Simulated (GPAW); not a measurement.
## Optical response of CaMnSn

Aim: the dielectric function of CaMnSn, and the optical constants that follow from it.

Calculated with GPAW 26.7.0; DFT, PBE, plane-wave PAW (GPAW data sets), scalar-relativistic, RPA, optical limit.

**1. The starting structure**

Symmetry: P4/nmm, No. 129, tetragonal system. Conventional cell: a = 4.484 Å, b = 4.484 Å, c = 7.507 Å, α = 90.00°, β = 90.00°, γ = 90.00°. Sn has 4 Mn at 2.99 Å and 5 Ca at 3.24 to 3.25 Å nearest. Mn has 4 Ca at 2.57 Å and 4 Sn at 2.99 Å nearest. Ca has 4 Mn at 2.57 Å and 5 Sn at 3.24 to 3.25 Å nearest. Farther neighbours are not listed.

**2. Ground state**

First the ground state: is it a metal or has it a gap?

This step: DFT, PBE, plane-wave PAW (GPAW data sets), scalar-relativistic, ground state (GPAW 26.7.0).

gs.py reads:

```python
from ase import Atoms
from ase.dft.bandgap import bandgap
from gpaw import GPAW, PW, FermiDirac

atoms = Atoms(['Sn', 'Sn', 'Mn', 'Mn', 'Ca', 'Ca'],
              cell=[[4.48400000, 0.00000000, 0.00000000],
                    [0.00000000, 4.48400000, 0.00000000],
                    [0.00000000, 0.00000000, 7.50700000]],
              scaled_positions=[[0.50000000, 0.00000000, 0.26300000],
                                [0.00000000, 0.50000000, 0.73700000],
                                [0.50000000, 0.50000000, 0.00000000],
                                [0.00000000, 0.00000000, 0.00000000],
                                [0.50000000, 0.00000000, 0.83200000],
                                [0.00000000, 0.50000000, 0.16800000]],
              pbc=[True, True, True])
atoms.set_initial_magnetic_moments([0.0, 0.0, 4.0, 4.0, 0.0, 0.0])
atoms.calc = GPAW(mode=PW(400), xc='PBE', kpts={'size': (5, 5, 3), 'gamma': True},
                  occupations=FermiDirac(0.05), maxiter=150, txt='gs.txt')
print('energy (eV)', atoms.get_potential_energy())
print('Fermi level (eV)', atoms.calc.get_fermi_level())
print('valence electrons', atoms.calc.get_number_of_electrons())
print('gap (eV)', bandgap(atoms.calc, output=None)[0])
print('direct gap (eV)', bandgap(atoms.calc, direct=True, output=None)[0])
print('moments', atoms.get_magnetic_moments().round(3).tolist())
atoms.calc.write('gs.gpw')
```

The run is started by

```
$ OMP_NUM_THREADS=1 python gs.py
```

Numbers of over 12 decimals in the logs are rounded to 6 here.

The program printed:

```text
__  _  _
 | _ |_)|_||  |
 |__||  | ||/\| - 26.7.0

Versions:
  Python: 3.12.14
  ASE:    3.29.0
  Numpy:  2.5.5
  Scipy:  1.18.1
  Libxc:  7.0.0

Input parameters:
  mode=PW(ecut=400.0),
  kpts=MonkhorstPack(size=(5, 5, 3), gamma=True),
  maxiter=150,
  occupations=Occupations(name='fermi-dirac', width=0.05, fixmagmom=False),
  xc=XC(name='PBE')

Diagonalizing LCAO Hamiltonian
Converting LCAO to pw mode
    .----------.
   /|          |
  / |          |
 *  |          |
 | Sn          |
 |  |  Ca      |
 |  |          |
 |  |          |
 |  |          |
 | Ca----------.
 | /   Snn    /
 |/          /
 Mn---------*

Atoms  # Å, Bohr magnetons
|   | symbol |        x |        y |        z |    initial magnetic moments |
| 0 |     Sn | 2.242000 | 0.000000 | 1.974341 | ( 0.0000,  0.0000,  0.0000) |
| 1 |     Sn | 0.000000 | 2.242000 | 5.532659 | ( 0.0000,  0.0000,  0.0000) |
| 2 |     Mn | 2.242000 | 2.242000 | 0.000000 | ( 0.0000,  0.0000,  4.0000) |
| 3 |     Mn | 0.000000 | 0.000000 | 0.000000 | ( 0.0000,  0.0000,  4.0000) |
| 4 |     Ca | 2.242000 | 0.000000 | 6.245824 | ( 0.0000,  0.0000,  0.0000) |
| 5 |     Ca | 0.000000 | 2.242000 | 1.261176 | ( 0.0000,  0.0000,  0.0000) |

Unit cell  # Å
| periodic |        x |        y |        z |  lengths |    angles |
|      yes | 4.484000 | 0.000000 | 0.000000 | 4.484000 | 90.000000 |
|      yes | 0.000000 | 4.484000 | 0.000000 | 4.484000 | 90.000000 |
|      yes | 0.000000 | 0.000000 | 7.507000 | 7.507000 | 90.000000 |

Number of symmetries: 8
Symmetry operations  # r_c * U_cc + t_c -> r_c
|   | kind |            matrix            |
| 0 |  E   |  1, 0, 0,  0, 1, 0,  0, 0, 1 |
| 1 |  σ   |  1, 0, 0,  0,-1, 0,  0, 0, 1 |
| 2 |  C2  |  0, 1, 0,  1, 0, 0,  0, 0,-1 |
| 3 |  S4  |  0, 1, 0, -1, 0, 0,  0, 0,-1 |
| 4 |  S4  |  0,-1, 0,  1, 0, 0,  0, 0,-1 |
| 5 |  C2  |  0,-1, 0, -1, 0, 0,  0, 0,-1 |
| 6 |  σ   | -1, 0, 0,  0, 1, 0,  0, 0, 1 |
| 7 |  C2  | -1, 0, 0,  0,-1, 0,  0, 0, 1 |

BZ-sampling:
  Number of BZ points: 75
  Number of IBZ points: 12

  Monkhorst-Pack size: [5, 5, 3]
  Monkhorst-Pack shift: [0, 0, 0]

K-points  # in reciprocal-cell coordinates
|     |                                coordinates |     weight |
|   0 | (  0.00000000,   0.00000000,   0.00000000) | 0.01333333 |
|   1 | (  0.00000000,   0.00000000,   0.33333333) | 0.02666667 |
|   2 | (  0.20000000,   0.00000000,   0.00000000) | 0.05333333 |
|   3 | (  0.20000000,   0.00000000,   0.33333333) | 0.10666667 |
|   4 | (  0.20000000,   0.20000000,   0.00000000) | 0.05333333 |
|   5 | (  0.20000000,   0.20000000,   0.33333333) | 0.10666667 |
|   6 | (  0.40000000,   0.00000000,   0.00000000) | 0.05333333 |
|   7 | (  0.40000000,   0.00000000,   0.33333333) | 0.10666667 |
|   8 | (  0.40000000,   0.20000000,   0.00000000) | 0.10666667 |
|   9 | (  0.40000000,   0.20000000,   0.33333333) | 0.21333333 |
| ... |                                            |            |
|  11 | (  0.40000000,   0.40000000,   0.33333333) | 0.10666667 |

Plane wave coefficients: 2769
Cutoff: 400.0 eV

Spin-components: 2 (collinear spins)
Bands:           54
Projectors:      34
Spin-degeneracy: 1
Datatype:        complex128

Parallelization:
  kpt:    1
  domain: 1
  band:   1

Density:
  Valence electrons: 78.0
  Components: 2
  Grid points: [21 21 35]
  Charge: 0.0  # |e|

Potential:
  Grid points: [21 21 35]

species:
  Sn:
    name:    Tin
    id:
    Z:       50.0
    valence: 14
    core:    36
    charge:  0.0  # [|e|]
    compensation charges:
      type: gauss
      rc: 0.38  # [Å]
      lmax: 2
    cutoffs:
      filter: 2.23  # [Å]
      core: 2.35  # [Å]
    projectors
    | kind |    occ | energy [eV] | rcut [Å] |
    |   5s |  2.000 |     -10.538 |    1.201 |
    |   5p |  2.000 |      -3.696 |    1.270 |
    |   4d | 10.000 |     -25.845 |    1.185 |
    |    s |        |      16.674 |    1.201 |
    |    p |        |      23.515 |    1.270 |
    |    d |        |       1.367 |    1.185 |

    Using partial waves for Sn as LCAO basis

  Mn:
    name:    Manganese
    id:
    Z:       25.0
    valence: 15
    core:    10
    charge:  0.0  # [|e|]
    compensation charges:
      type: gauss
      rc: 0.38  # [Å]
      lmax: 2
    cutoffs:
      filter: 2.14  # [Å]
      core: 0.86  # [Å]
    projectors
    | kind |    occ | energy [eV] | rcut [Å] |
    |   3s |  2.000 |     -85.859 |    1.275 |
    |   4s |  2.000 |      -5.106 |    1.275 |
    |   3p |  6.000 |     -54.597 |    1.281 |
    |   4p |  0.000 |      -1.371 |    1.281 |
    |   3d |  5.000 |      -6.771 |    1.138 |
    |    d |        |      20.441 |    1.138 |

    Using partial waves for Mn as LCAO basis

  Ca:
    name:    Calcium
    id:
    Z:       20.0
    valence: 10
    core:    10
    charge:  0.0  # [|e|]
    compensation charges:
      type: gauss
      rc: 0.37  # [Å]
      lmax: 2
    cutoffs:
      filter: 2.10  # [Å]
      core: 1.17  # [Å]
    projectors
    | kind |    occ | energy [eV] | rcut [Å] |
    |   3s |  2.000 |     -47.086 |    1.175 |
    |   4s |  2.000 |      -3.766 |    1.175 |
    |   3p |  6.000 |     -28.008 |    1.154 |
    |    p |        |      -0.797 |    1.154 |
    |    d |        |       0.000 |    0.937 |

    Using partial waves for Ca as LCAO basis

Reference energy: -436071.301224  # eV

eigensolver:
  PPCG
  Converge bands: occupied
  niter=2

density mixing:
  MSR1-Mixer
  Pratt-step length: 0.05
  Maximum mixing coefficient: 0.75
  Old densities: 10
  SVD Regularization: 0.005
  Good broyden scale: 1.0
  Trust region scale: 1.0
  Backstep threshold: 4.0
  History deletion threshold: 6.0
  Fourier metric: weight=20.0, sigma=0.015

occupation numbers:
  Fermi-Dirac:
    width: 0.0500  # eV

poisson solver:
  ecut: 3200.0  # eV

xc functional:
  name: PBE with 2 nearest neighbor stencil

convergence criteria:
- Maximum [total energy] change in last 3 cyles: 0.0005 eV / valence electron
- Maximum integral of absolute [dens]ity change: 0.0001 electrons / valence electron
- Maximum integral of absolute [eigenst]ate change: 4e-08 eV^2 / valence electron
maximum number of iterations: 150

SCF iterations
|iter     |      energy | eigst |  dens |  magmom |
|iter:   1||  -30.375503 | +0.56 |       |  +8.0328|
|iter:   2||  -28.148451 | -0.13 | -0.85 |  +7.8224|
|iter:   3||  -27.982610 | -1.01 | -1.23 |  +7.7009|
|iter:   4||  -27.940564 | -1.47 | -1.36 |  +7.3896|
|iter:   5||  -27.986474 | -2.61 | -1.53 |  +7.2287|
|iter:   6||  -28.076632 | -2.63 | -1.65 |  +6.9410|
|iter:   7||  -28.125329 | -2.67 | -1.87 |  +6.6595|
|iter:   8||  -28.149052 | -3.01 | -2.21 |  +6.6025|
|iter:   9||  -28.131030c| -3.11 | -2.05 |  +6.5017|
|iter:  10||  -28.133145c| -3.70 | -2.53 |  +6.3713|
|iter:  11||  -28.133659c| -4.40 | -2.85 |  +6.3142|
|iter:  12||  -28.133735c| -5.04 | -3.24 |  +6.2953|
|iter:  13||  -28.133724c| -5.69 | -3.65 |  +6.2943|
|iter:  14||  -28.133720c| -6.49 | -3.98 |  +6.2934|
|iter:  15||  -28.133715c| -7.03 | -4.40c|  +6.2931|
|iter:  16||  -28.133714c| -7.76c| -4.96c|  +6.2930|

Converged in 16 steps
SCF loop duration: 96.171 s (6.011 s/step)
Energy contributions relative to reference atoms: (reference = -436071.301224)

Energy contributions:
  Kinetic:          41.849120
  Coulomb:         -22.883784
  Zero:             -0.736238
  External:          0.000000
  Xc:              -46.343880
  Entropy:          -0.037864
  Spinorbit:         0.000000
  ----------------------------
  Free energy:     -28.152646
  Extrapolated:    -28.133714

dipole moment: (-39.915058, -39.915058, -33.402584)  # |e|*Ang

Total magnetic moment: (0.000000, 0.000000, 6.293030)

Local magnetic moments
|        x |        y |         z |
| 0.000000 | 0.000000 | -0.067458 |  # Sn   0
| 0.000000 | 0.000000 | -0.067458 |  # Sn   1
| 0.000000 | 0.000000 |  3.011238 |  # Mn   2
| 0.000000 | 0.000000 |  3.011300 |  # Mn   3
| 0.000000 | 0.000000 |  0.030789 |  # Ca   4
| 0.000000 | 0.000000 |  0.030789 |  # Ca   5

Fermi level: 5.461
Eigenvalues  # (at kpt = [0.000, 0.000, 0.000])
| band index |      eig [eV] | occ [0-1] |      eig [eV] | occ [0-1] |
|          0 |       -75.123 |     1.000 |       -71.862 |     1.000 |
|        ... |               |           |               |           |
|         31 |         2.724 |     1.000 |         4.772 |     1.000 |
|         32 |         2.724 |     1.000 |         4.772 |     1.000 |
|         33 |         3.153 |     1.000 |         4.901 |     1.000 |
|         34 |         3.364 |     1.000 |         5.028 |     1.000 |
|         35 |         3.364 |     1.000 |         5.028 |     1.000 |
|         36 |         3.455 |     1.000 |         5.273 |     0.977 |
|         37 |         3.469 |     1.000 |         6.263 |     0.000 |
|         38 |         4.502 |     1.000 |         6.615 |     0.000 |
|         39 |         5.267 |     0.980 |         6.615 |     0.000 |
|         40 |         5.267 |     0.980 |         7.030 |     0.000 |
|         41 |         5.921 |     0.000 |         7.037 |     0.000 |
|         42 |         6.385 |     0.000 |         7.616 |     0.000 |
|         43 |         6.868 |     0.000 |         7.616 |     0.000 |
|         44 |         7.048 |     0.000 |         7.654 |     0.000 |
|         45 |         7.048 |     0.000 |         7.680 |     0.000 |
|         46 |         7.503 |     0.000 |         7.705 |     0.000 |
|        ... |               |           |               |           |
|         53 |        10.993 |     0.000 |        11.374 |     0.000 |

No gap
No difference between direct/indirect transitions

--- standard output ---
energy (eV) -28.133714
Fermi level (eV) 5.460788
valence electrons 78.0
gap (eV) 0.0
direct gap (eV) 0.0
moments [-0.067, -0.067, 3.011, 3.011, 0.031, 0.031]
```

Wall time 99 s (1 thread of Arm Neoverse V2, shared host); peak memory 0.24 GiB.

Read-outs, printed or worked out from the files:

* energy: -28.13 eV
* Fermi energy: 5.461 eV
* electrons: 78
* site moments: -0.067, -0.067, 3.011, 3.011, 0.031, 0.031 μB

There are states at the Fermi level within the smearing, so the occupations stay smeared and the carriers get a Drude term.

**3. Bands for the response**

The response needs many more empty bands than the density does.

This step: DFT, PBE, plane-wave PAW (GPAW data sets), scalar-relativistic, bands at fixed density (GPAW 26.7.0).

nscf.py reads:

```python
from ase.dft.bandgap import bandgap
from gpaw import GPAW, FermiDirac

calc = GPAW('gs.gpw').fixed_density(kpts={'size': (8, 8, 6), 'gamma': True}, nbands=67, convergence={'bands': 61},
                                    occupations=FermiDirac(0.05), txt='nscf.txt')
print('gap (eV)', bandgap(calc, output=None)[0])
print('direct gap (eV)', bandgap(calc, direct=True, output=None)[0])
calc.write('full.gpw', mode='all')
```

The run is started by

```
$ OMP_NUM_THREADS=1 python nscf.py
```

The program printed:

```text
Diagonalizing LCAO Hamiltonian
Converting LCAO to pw mode
convergence criteria:
- Maximum integral of absolute [eigenst]ate change: 4e-08 eV^2 / valence electron
maximum number of iterations: 150

SCF iterations
|iter     |      energy | eigst |  dens |  magmom |
|iter:   1||             | +2.07 |       |  +6.2930|
|iter:   2||             | +1.39 |       |  +6.2930|
|iter:   3||             | +0.43 |       |  +6.2930|
|iter:   4||             | -0.47 |       |  +6.2930|
|iter:   5||             | -1.44 |       |  +6.2930|
|iter:   6||             | -2.32 |       |  +6.2930|
|iter:   7||             | -3.16 |       |  +6.2930|
|iter:   8||             | -3.96 |       |  +6.2930|
|iter:   9||             | -4.71 |       |  +6.2930|
|iter:  10||             | -5.45 |       |  +6.2930|
|iter:  11||             | -6.17 |       |  +6.2930|
|iter:  12||             | -6.83 |       |  +6.2930|
|iter:  13||             | -7.40 |       |  +6.2930|
|iter:  14||             | -7.87c|       |  +6.2930|
SCF steps: 14
  __  _  _
 | _ |_)|_||  |
 |__||  | ||/\| - 26.7.0

Versions:
  Python: 3.12.14
  ASE:    3.29.0
  Numpy:  2.5.5
  Scipy:  1.18.1
  Libxc:  7.0.0

Input parameters:
  mode=PW(ecut=400.0),
  convergence={'bands': 61},
  gpts=array([21, 21, 35]),
  kpts=MonkhorstPack(size=(8, 8, 6), gamma=True),
  maxiter=150,
  nbands=67,
  occupations=Occupations(name='fermi-dirac', width=0.05, fixmagmom=False),
  parallel={},
  xc=XC(name='PBE')

--- standard output ---
gap (eV) 0.0
direct gap (eV) 0.0
```

Wall time 7.9 min (1 thread); peak memory 0.6 GiB.

[end of part 1 of 2]

[Machine, clock and banner lines and Python warnings are left out of the logs.]

[Logs are printed without paths, hosts, clocks, repeated set-up lines and the standing remarks that a program may print on its own settings, such as how far it seeks lower states.]

[Hosts, paths, dates, database ids (printed as entryN), source tags and the programs' standing remarks are cut or masked in the printed files.]
